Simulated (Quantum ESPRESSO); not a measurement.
# Ti K-edge XANES of TiS2 (P-3m1)

What does one-electron theory with a core hole give for the Ti K edge of TiS2 (P-3m1)?

Program: Quantum ESPRESSO 7.5. Level of theory: X-ray absorption near-edge structure, plane-wave PAW LDA, one-electron final states by a Lanczos continued fraction. Results are calculated unless marked as measured.

The database entry behind the starting cell is an old determination (1949), so it need not match the best structure at ambient conditions.

## (1) Set-up

Symmetry: P-3m1, No. 164, trigonal system. Conventional cell: a = 3.412 Å, b = 3.412 Å, c = 5.695 Å, α = 90.00°, β = 90.00°, γ = 120.00°. Nearest to Ti lie 6 S at 2.43 Å. Nearest to S lie 3 Ti at 2.43 Å. Farther neighbours and most contacts between anions are not listed.

## (2) Ground state of the crystal

A plain self-consistent run shows whether there is a gap, which decides the set-up of the core-hole run.

scf.in

```
&control
   calculation='scf', prefix='x', pseudo_dir='../pp', outdir='tmp', tprnfor=.true.
/
&system
   ibrav=0, nat=3, ntyp=2, nbnd=12
   ecutwfc=40, ecutrho=310
   occupations='smearing', smearing='mv', degauss=0.015
/
&electrons
   conv_thr=3.0e-08, electron_maxstep=120
   mixing_beta=0.5
/
ATOMIC_SPECIES
Ti3 1.0 Ti.lda-nx-kjpaw.UPF
S 1.0 S.lda-nl-kjpaw.UPF
CELL_PARAMETERS angstrom
  3.41200000 0.00000000 0.00000000
  -1.70600000 2.95487868 0.00000000
  0.00000000 0.00000000 5.69500000
ATOMIC_POSITIONS crystal
Ti3  0.00000000 0.00000000 0.00000000
S    0.66666667 0.33333333 0.75000000
S    0.33333333 0.66666667 0.25000000
K_POINTS automatic
9 9 5 0 0 0
```

Ti.lda-nx-kjpaw.ld1.in

```
&input
   title='Ti', zed=22., rel=1, iswitch=3, dft='PZ',
   config='[Ar] 4s2 4p0 3d2'
/
&inputp
   file_pseudopw='Ti.lda-nx-kjpaw.UPF', author='',
   lpaw=.true.,
   pseudotype=3,
   lloc=-1,
   rcloc=2.55,
   which_augfun='PSQ',
   rmatch_augfun_nc=.true.,
   nlcc=.true.,
   new_core_ps=.true.,
   rcore=1.3,
   tm=.true.,
   lgipaw_reconstruction=.true., use_paw_as_gipaw=.true.
/
6
4S  1  0  2.00  0.00  2.00  2.75  0.0
4S  1  0  0.00  3.00  2.00  2.75  0.0
4P  2  1  0.00  0.00  2.00  2.75  0.0
4P  2  1  0.00  3.00  2.00  2.75  0.0
3D  3  2  2.00  0.00  1.20  2.30  0.0
3D  3  2  0.00  0.30  1.20  2.30  0.0
```

S.lda-nl-kjpaw.ld1.in

```
&input
   title='S', zed=16., rel=1, iswitch=3, dft='PZ',
   config='[Ne] 3s2 3p4 3d-1'
/
&inputp
   file_pseudopw='S.lda-nl-kjpaw.UPF', author='',
   lpaw=.true.,
   pseudotype=3,
   lloc=2,
   which_augfun='PSQ',
   rmatch_augfun_nc=.true.,
   nlcc=.true.,
   new_core_ps=.true.,
   rcore=1.5,
   tm=.true.,
   lgipaw_reconstruction=.true., use_paw_as_gipaw=.true.
/
5
3S  1  0  2.00  0.00  1.50  1.70  0.0
3S  1  0  0.00  6.00  1.50  1.70  0.0
3P  2  1  4.00  0.00  1.50  1.70  0.0
3P  2  1  0.00  3.00  1.50  1.70  0.0
3D  3  2  0.00  1.50  1.60  1.60  0.0
```

Launch:

```sh
OMP_NUM_THREADS=1 mpirun --oversubscribe --bind-to none -np 4 pw.x -nk 4 -in scf.in > scf.out
```

Log:

```text
     [... banner and references ...]
using ibrav=0 with symmetry is DISCOURAGED, use correct ibrav instead

     G-vector sticks info
     --------------------

     Using Slab Decomposition

     bravais-lattice index     =            0
     lattice parameter (alat)  =       6.4477  a.u.
     unit-cell volume          =     387.4708 (a.u.)^3
     number of atoms/cell      =            3
     number of atomic types    =            2
     number of electrons       =        16.00
     number of Kohn-Sham states=           12
     kinetic-energy cutoff     =      40.0000  Ry
     charge density cutoff     =     310.0000  Ry
     scf convergence threshold =      3.0E-08
     mixing beta               =       0.5000
     number of iterations used =            8  plain     mixing
     Exchange-correlation= SLA  PZ   NOGX NOGC
                           (   1   1   0   0   0   0   0)

     celldm(1)=   6.447746  celldm(2)=   0.000000  celldm(3)=   0.000000
     celldm(4)=   0.000000  celldm(5)=   0.000000  celldm(6)=   0.000000

     crystal axes: (cart. coord. in units of alat)
               a(1) = (   1.000000   0.000000   0.000000 )
               a(2) = (  -0.500000   0.866025   0.000000 )
               a(3) = (   0.000000   0.000000   1.669109 )

     reciprocal axes: (cart. coord. in units 2 pi/alat)
               b(1) = (  1.000000  0.577350 -0.000000 )
               b(2) = (  0.000000  1.154701  0.000000 )
               b(3) = (  0.000000 -0.000000  0.599122 )

     PseudoPot. #1 for Ti:     Pseudo is Projector augmented-wave + core cor, Zval =  4.0

     ../pp/S.lda-nl-kjpaw.UPF
     Pseudo is Projector augmented-wave + core cor, Zval =  6.0
     Shape of augmentation charge: PSQ
     Using radial grid of 1151 points,  4 beta functions with:
                l(1) =   0
                l(2) =   0
                l(3) =   1
                l(4) =   1
     Q(r) pseudized with 0 coefficients

     atomic species   valence    mass     pseudopotential
     Ti3               4.00     1.00000     Ti( 1.00)
     S                 6.00     1.00000     S ( 1.00)

     12 Sym. Ops., with inversion, found

   Cartesian axes

     site n.     atom                  positions (alat units)
         1        Ti3    tau(   1) = (   0.0000000   0.0000000   0.0000000  )
         2        S      tau(   2) = (   0.5000000   0.2886751   1.2518318  )
         3        S      tau(   3) = (  -0.0000000   0.5773503   0.4172773  )

     number of k points=    50  Marzari-Vanderbilt smearing, width (Ry)=  0.0150
                       cart. coord. in units 2pi/alat
        k(    1) = (   0.0000000   0.0000000   0.0000000), wk =   0.0049383
        k(    2) = (   0.0000000   0.0000000   0.1198244), wk =   0.0098765
        k(    3) = (   0.0000000   0.0000000   0.2396488), wk =   0.0098765
        k(    4) = (   0.0000000   0.1283001   0.0000000), wk =   0.0296296
        k(    5) = (   0.0000000   0.1283001   0.1198244), wk =   0.0296296
[...]
k(   48) = (  -0.1111111   0.4490502  -0.2396488), wk =   0.0592593
        k(   49) = (  -0.2222222   0.5132002  -0.1198244), wk =   0.0592593
        k(   50) = (  -0.2222222   0.5132002  -0.2396488), wk =   0.0592593

     Dense  grid:    35629 G-vectors     FFT dimensions: (  40,  40,  64)

     Smooth grid:    13225 G-vectors     FFT dimensions: (  25,  25,  45)

     Initial potential from superposition of free atoms

     starting charge      15.9987, renormalised to      16.0000
     Starting wfcs are   17 randomized atomic wfcs
     Checking if some PAW data can be deallocated...

     per-process dynamical memory:    34.5 Mb

     Self-consistent Calculation

     iteration #  1     ecut=    40.00 Ry     beta= 0.50
     Davidson diagonalization with overlap
     ethr =  1.00E-02,  avg # of iterations =  2.0

     WARNING: integrated charge=    16.00049189, expected=    16.00000000

[...]
estimated scf accuracy    <       0.00000188 Ry

     iteration #  8     ecut=    40.00 Ry     beta= 0.50
     Davidson diagonalization with overlap
     ethr =  1.18E-08,  avg # of iterations =  4.4

     total energy              =    -211.79698332 Ry
     estimated scf accuracy    <       0.00000012 Ry

     iteration #  9     ecut=    40.00 Ry     beta= 0.50
     Davidson diagonalization with overlap
     ethr =  7.48E-10,  avg # of iterations =  3.9

     total energy              =    -211.79698336 Ry
     estimated scf accuracy    <       0.00000012 Ry

     iteration # 10     ecut=    40.00 Ry     beta= 0.50
     Davidson diagonalization with overlap
     ethr =  7.43E-10,  avg # of iterations =  1.3

     End of self-consistent calculation

          k = 0.0000 0.0000 0.0000 (  1677 PWs)   bands (ev):

    -7.7465  -6.0658   0.5844   3.2146   3.2146   5.9927   6.0934   6.0934
     6.4046   6.4046   6.7977   9.4150

          k = 0.0000 0.0000 0.1198 (  1678 PWs)   bands (ev):

    -7.6482  -6.2450   0.9667   3.2300   3.2300   5.1158   6.0280   6.0280
     6.3989   6.3989   7.1667   9.5208

          k = 0.0000 0.0000 0.2396 (  1672 PWs)   bands (ev):

    -7.4187  -6.5967   1.8693   3.2558   3.2558   3.8168   5.9280   5.9280
     6.3877   6.3877   7.3845   9.6934

          k = 0.0000 0.1283 0.0000 (  1683 PWs)   bands (ev):

    -7.6042  -6.0316   0.7655   2.9533   3.2670   4.9903   5.4762   5.9540
     6.5470   6.9521   7.0695   9.1658

          k = 0.0000 0.1283 0.1198 (  1661 PWs)   bands (ev):

    -7.5098  -6.1959   1.1025   2.9592   3.2562   4.8200   5.3508   5.5094
     6.5599   6.9602   7.4357   9.2306

[...]
k = 0.3333 0.5774 0.0000 (  1668 PWs)   bands (ev):

[...]
k = 0.3333 0.5774 0.1198 (  1650 PWs)   bands (ev):

[...]
k = 0.3333 0.5774 0.2396 (  1653 PWs)   bands (ev):

[...]
k = 0.0000 0.1283-0.1198 (  1661 PWs)   bands (ev):

[...]
k = 0.0000 0.1283-0.2396 (  1663 PWs)   bands (ev):

[...]
k = 0.0000 0.2566-0.1198 (  1669 PWs)   bands (ev):

[...]
k = 0.0000 0.2566-0.2396 (  1658 PWs)   bands (ev):

[...]
k = 0.0000 0.3849-0.1198 (  1661 PWs)   bands (ev):

[...]
k = 0.0000 0.3849-0.2396 (  1659 PWs)   bands (ev):

[...]
k = 0.0000 0.5132-0.1198 (  1646 PWs)   bands (ev):

[...]
k = 0.0000 0.5132-0.2396 (  1657 PWs)   bands (ev):

[...]
k =-0.1111 0.3208-0.1198 (  1663 PWs)   bands (ev):

[...]
k =-0.1111 0.3208-0.2396 (  1662 PWs)   bands (ev):

[...]
k =-0.1111 0.4491-0.1198 (  1648 PWs)   bands (ev):

[...]
k =-0.1111 0.4491-0.2396 (  1647 PWs)   bands (ev):

    -6.1224  -6.0671   1.1299   1.6398   3.1686   3.4162   3.9972   4.2353
     6.4913   7.3731   7.7019   9.1383

          k =-0.2222 0.5132-0.1198 (  1645 PWs)   bands (ev):

    -5.9627  -5.8780   1.2699   1.8110   2.6132   3.1563   3.4996   3.7914
     6.9883   7.4201   7.6573   8.9382

          k =-0.2222 0.5132-0.2396 (  1651 PWs)   bands (ev):

    -5.9503  -5.8822   1.2154   1.5725   2.7492   3.0395   3.7462   3.9824
     6.8546   7.3416   7.5952   9.1074

     the Fermi energy is     5.9661 ev

!    total energy              =    -211.79698337 Ry
     total all-electron energy =     -3296.298251 Ry
     estimated scf accuracy    <          7.3E-09 Ry
     smearing contrib. (-TS)   =      -0.00039022 Ry
     internal energy E=F+TS    =    -211.79659315 Ry

     The total energy is F=E-TS. E is the sum of the following terms:
     one-electron contribution =       7.57926341 Ry
     hartree contribution      =       5.82886108 Ry
     xc contribution           =     -30.14397149 Ry
     ewald contribution        =     -47.09542176 Ry
     one-center paw contrib.   =    -147.96532439 Ry

     convergence has been achieved in  10 iterations

     Forces acting on atoms (cartesian axes, Ry/au):

     atom    1 type  1   force =     0.00000000    0.00000000    0.00000000
     atom    2 type  2   force =     0.00000000    0.00000000    0.01323915
     atom    3 type  2   force =    -0.00000000   -0.00000000   -0.01323915

     Total force =     0.018723     Total SCF correction =     0.000012

     XML data file, charge density, pseudopotentials, collected wavefunctions

=------------------------------------------------------------------------------=
   JOB DONE.
=------------------------------------------------------------------------------=
```

Wall time 5 s (4 MPI ranks of Intel Xeon Platinum 8488C (Sapphire Rapids), shared host); peak memory 0.09 GiB; 19 s of CPU time.

Absorbing atoms carry a label of their own (element plus a letter or digit), as the spectrum program needs them as separate species.

The mesh shows no gap, so the system is treated as a metal and the core electron is put at the Fermi level (neutral cell).

## (3) Spectrum without a core hole, Ti atom 1

Without a hole the spectrum is the empty density of states of the right symmetry on the absorber, weighted by matrix elements. It needs only the small cell and serves as the baseline.

The absorber has 6 S at 2.43 Å (octahedral, site symmetry -3m).

xspectra.in

```
&input_xspectra
   calculation='xanes_dipole', edge='K'
   prefix='x', outdir='tmp', xiabs=1, xe0=5.9661
   xonly_plot=.false., x_save_file='xanes.sav'
   xniter=3000, xcheck_conv=20, xerror=0.005
   xcoordcrys=.false., xepsilon(1)=1, xepsilon(2)=0, xepsilon(3)=0
/
&plot
   xnepoint=413, xemin=-10, xemax=45, terminator=.true., cut_occ_states=.true.
   xgamma=0.4
/
&pseudos
   filecore='../Ti.wfc'
/
&cut_occ
   cut_desmooth=0.1, cut_stepl=0.05, cut_stepu=0.05, cut_ierror=1e-5
/
8 8 4 0 0 0
```

Launch:

```sh
OMP_NUM_THREADS=1 mpirun --oversubscribe --bind-to none -np 4 xspectra.x -nk 4 -in xspectra.in > xspectra.out
```

Log:

```text
     [... banner and references ...]
Reading input_file

     calculation: xanes_dipole

     xepsilon  [cartesian coordinates]:   1.000000   0.000000   0.000000

     xonly_plot: FALSE
        => complete calculation: Lanczos + spectrum plot

     filecore (core-wavefunction file): ../Ti.wfc

     main plot parameters:
        cut_occ_states: TRUE
        gamma_mode:  constant
        -> using xgamma [eV]:  0.40
        xemin [eV]: -10.00
        xemax [eV]:  45.00
        xnepoint:  413
        xe0 [eV]:   5.966100 (energy zero read in input file)

[...]
Results of STEP 1 successfully written in x_save_file
     x_save_file name:
     ->  xanes.sav
     x_save_file version:  2

     ... End STEP 1 ...

     ... Begin STEP 2 ...

     The spectrum is calculated using the following parameters:
        xe0 [eV]:    5.9661
        the occupied states are elimintate from the spectrum
        xemin [eV]: -10.00
        xemax [eV]:  45.00
        xnepoint:  413
        constant broadening parameter [eV]:    0.400
        Core level energy [eV]:  -4966.
         (from electron binding energy of neutral atoms in X-ray data booklet)

     Cross-section successfully written in xanes.dat

     ... End STEP 2 ...

                                END JOB XSpectra
```

It took 25 s on 4 MPI ranks; peak memory 0.08 GiB.

The Ti K spectrum, Ti atom 1, no core hole (energy from the energy zero of the input (xe0, at the border of filled and empty states); intensity scaled to a mean of 1 over the first 20 eV; the points at xe0, where the cut of filled states can leave a spike, are interpolated; polarised curves are means over the symmetry-equivalent atoms):

```csv
E (eV),isotropic,ε ⊥ c,ε ∥ c
-2.0,0.03,0.03,0.02
-1.5,0.03,0.03,0.02
-1.0,0.04,0.04,0.03
-0.5,0.05,0.06,0.03
0.0,0.09,0.11,0.04
0.5,0.14,0.18,0.05
1.0,0.18,0.25,0.05
1.5,0.22,0.30,0.06
2.0,0.16,0.22,0.06
2.5,0.11,0.13,0.07
3.0,0.14,0.15,0.12
3.5,0.15,0.16,0.12
4.0,0.13,0.14,0.10
4.5,0.12,0.13,0.10
5.0,0.15,0.15,0.13
5.5,0.23,0.24,0.19
6.0,0.40,0.43,0.34
6.5,0.60,0.62,0.57
7.0,0.96,0.93,1.01
7.5,1.25,1.27,1.21
8.0,1.35,1.26,1.52
8.5,1.59,1.50,1.77
9.0,1.92,2.00,1.76
9.5,2.07,2.35,1.50
10.0,2.20,2.43,1.74
10.5,2.35,2.42,2.21
11.0,1.90,1.97,1.77
11.5,1.40,1.49,1.22
12.0,1.15,1.16,1.11
12.5,0.95,0.89,1.09
13.0,0.94,0.74,1.33
13.5,0.96,0.80,1.28
14.0,1.20,1.08,1.44
14.5,1.33,1.19,1.62
15.0,1.35,1.25,1.56
15.5,1.24,1.18,1.36
16.0,1.11,1.07,1.21
16.5,1.15,1.10,1.27
17.0,1.27,1.30,1.21
17.5,1.35,1.41,1.23
18.0,1.43,1.40,1.51
18.5,1.37,1.27,1.55
19.0,1.33,1.16,1.67
19.5,1.43,1.33,1.61
20.0,1.55,1.58,1.50
20.5,1.81,1.95,1.53
21.0,1.81,2.00,1.45
21.5,2.04,2.25,1.60
22.0,2.05,2.22,1.73
22.5,1.78,1.86,1.60
23.0,1.92,2.13,1.50
23.5,1.98,2.18,1.58
24.0,1.53,1.48,1.63
24.5,1.39,1.23,1.71
25.0,1.53,1.21,2.16
25.5,1.61,1.45,1.92
26.0,1.60,1.46,1.87
26.5,1.54,1.45,1.72
27.0,1.50,1.61,1.28
27.5,1.55,1.69,1.28
28.0,1.66,1.65,1.69
28.5,1.68,1.64,1.77
29.0,1.55,1.56,1.53
29.5,1.69,1.67,1.73
30.0,1.71,1.70,1.73
30.5,1.59,1.56,1.64
31.0,1.69,1.65,1.76
31.5,1.85,2.03,1.49
32.0,1.83,1.95,1.57
```

Main maxima below 30 eV (height): 1.5 eV (0.22), 10.4 eV (2.40), 20.7 eV (1.86), 21.8 eV (2.10), 23.4 eV (2.00), 26.2 eV (1.63) and 28.3 eV (1.70). A K edge sees empty p states. The first eV above the zero hold little dipole weight, as the lowest empty bands are of d character; the main edge, of 4p character, rises through 0.6 near 7 eV above the zero.

## (4) Another broadening

The final state's lifetime shortens with energy, so measured features broaden above the edge; the saved Lanczos coefficients are redrawn with a width that grows.

xspectra_plot.in

```
&input_xspectra
   calculation='xanes_dipole', edge='K'
   prefix='x', outdir='tmp', xiabs=1, xe0=5.9661
   xonly_plot=.true., x_save_file='xanes.sav'
   xniter=3000, xcheck_conv=20, xerror=0.005
   xcoordcrys=.false., xepsilon(1)=1, xepsilon(2)=0, xepsilon(3)=0
/
&plot
   xnepoint=413, xemin=-10, xemax=45, terminator=.true., cut_occ_states=.true.
   gamma_mode='variable', gamma_energy(1)=4, gamma_energy(2)=25, gamma_value(1)=0.47, gamma_value(2)=4
/
&pseudos
   filecore='../Ti.wfc'
/
&cut_occ
   cut_desmooth=0.1, cut_stepl=0.05, cut_stepu=0.05, cut_ierror=1e-5
/
8 8 4 0 0 0
```

Launch:

```sh
OMP_NUM_THREADS=1 xspectra.x -in xspectra_plot.in > xspectra_plot.out
```

Log:

```text
     [... banner and references ...]
Reading input_file
     -------------------------------------------------------------------------

     calculation: xanes_dipole

     xonly_plot: TRUE
        => only the spectrum plot

     main plot parameters:
        cut_occ_states: TRUE
        gamma_mode:  variable
        -> first, constant up to point ( 4.00, 0.47) [eV]
        -> then, linear up to point (25.00, 4.00) [eV]
        -> finally, constant up to xemax
        xemin [eV]: -10.00
        xemax [eV]:  45.00
        xnepoint:  413
[...]
xemin [eV]: -10.00
        xemax [eV]:  45.00
        xnepoint:  413
        energy-dependent broadening parameter:
         -> first, constant up to point ( 4.00, 0.47) [eV]
         -> then, linear up to point (25.00, 4.00) [eV]
         -> finally, constant up to xemax
        Core level energy [eV]:  -4966.
         (from electron binding energy of neutral atoms in X-ray data booklet)

     Cross-section successfully written in xanes.dat

     -------------------------------------------------------------------------
                                END JOB XSpectra
     -------------------------------------------------------------------------
[key lines of the parts left out:]
Fermi level [eV]:   6.3197
```

It took 5.9 s on 1 MPI rank; peak memory 0.05 GiB.

With a Lorentzian half width 0.47 eV up to 4 eV, rising linearly to 4 eV at 25 eV, the maxima are 1.5 eV (0.23), 9.9 eV (1.72) and 22.2 eV (1.56).

## (5) Reference energy of the supercell

The photon energy needs a difference of total energies, so the cell and mesh of the coming hole run are first run without a hole.

scf.in

```
&control
   calculation='scf', prefix='x', pseudo_dir='../pp', outdir='tmp', tprnfor=.true.
/
&system
   ibrav=0, nat=9, ntyp=2, nbnd=29
   ecutwfc=40, ecutrho=310
   occupations='smearing', smearing='mv', degauss=0.015
/
&electrons
   conv_thr=9.0e-08, electron_maxstep=120
   mixing_beta=0.5
/
ATOMIC_SPECIES
Ti 1.0 Ti.lda-nx-kjpaw.UPF
S 1.0 S.lda-nl-kjpaw.UPF
CELL_PARAMETERS angstrom
  0.00000000 -5.90975736 0.00000000
  5.11800000 -2.95487868 0.00000000
  -1.70600000 2.95487868 5.69500000
ATOMIC_POSITIONS crystal
Ti   0.00000000 0.00000000 0.00000000
Ti   0.33333333 0.33333333 0.00000000
Ti   0.66666667 0.66666667 0.00000000
S    0.91666667 0.58333333 0.75000000
S    0.25000000 0.91666667 0.75000000
S    0.58333333 0.25000000 0.75000000
S    0.75000000 0.08333333 0.25000000
S    0.08333333 0.41666667 0.25000000
S    0.41666667 0.75000000 0.25000000
K_POINTS automatic
5 5 5 0 0 0
```

Launch:

```sh
OMP_NUM_THREADS=1 mpirun --oversubscribe --bind-to none -np 4 pw.x -nk 4 -in scf.in > scf.out
```

Log:

```text
     [... banner and references ...]
[banner, memory and clock lines left out]
Found identity + (  0.3333  0.3333  0.0000) symmetry
     This is a supercell, fractional translations are disabled
     using ibrav=0 with symmetry is DISCOURAGED, use correct ibrav instead

     G-vector sticks info

     bravais-lattice index     =            0
     lattice parameter (alat)  =      11.1678  a.u.
     unit-cell volume          =    1162.4125 (a.u.)^3
[...]
atom    1 type  1   force =     0.00000000    0.00000000    0.00000000
     atom    2 type  1   force =     0.00000000    0.00000000    0.00000192
     atom    3 type  1   force =     0.00000000    0.00000000   -0.00000192
[...]
atom    8 type  2   force =     0.00000148   -0.00000126   -0.01309820
     atom    9 type  2   force =    -0.00000183   -0.00000065   -0.01309820

     Total force =     0.032084     Total SCF correction =     0.000387

     XML data file, charge density, pseudopotentials, collected wavefunctions
[key lines of the parts left out:]
!    total energy              =    -635.39115779 Ry
the Fermi energy is     5.9687 ev
convergence has been achieved in  13 iterations
```

The job ended after 24 s (4 MPI ranks; peak memory 0.21 GiB; 96 s of CPU time).

Reference energy: -134545.270 eV with the cores included.

(Continued in part 2 of 4.)

[Banner, clock and machine lines of the logs are left out without a mark of their own.]

[Logs are printed without paths, hosts, clocks, repeated set-up lines and the standing remarks that a program may print on its own settings, such as how far it seeks lower states.]

[Hosts, paths, dates, database ids (printed as entryN), source tags and the programs' standing remarks are cut or masked in the printed files.]

[Lists of maxima count a maximum above −3 eV only where it reaches 4 % of the highest in the window and stands out from its surroundings by 2 % of it (1.5 % where it reaches 55 %); shoulders and weaker maxima are passed over, and of the rest the first, up to two pre-edge ones and the few strongest are named.]
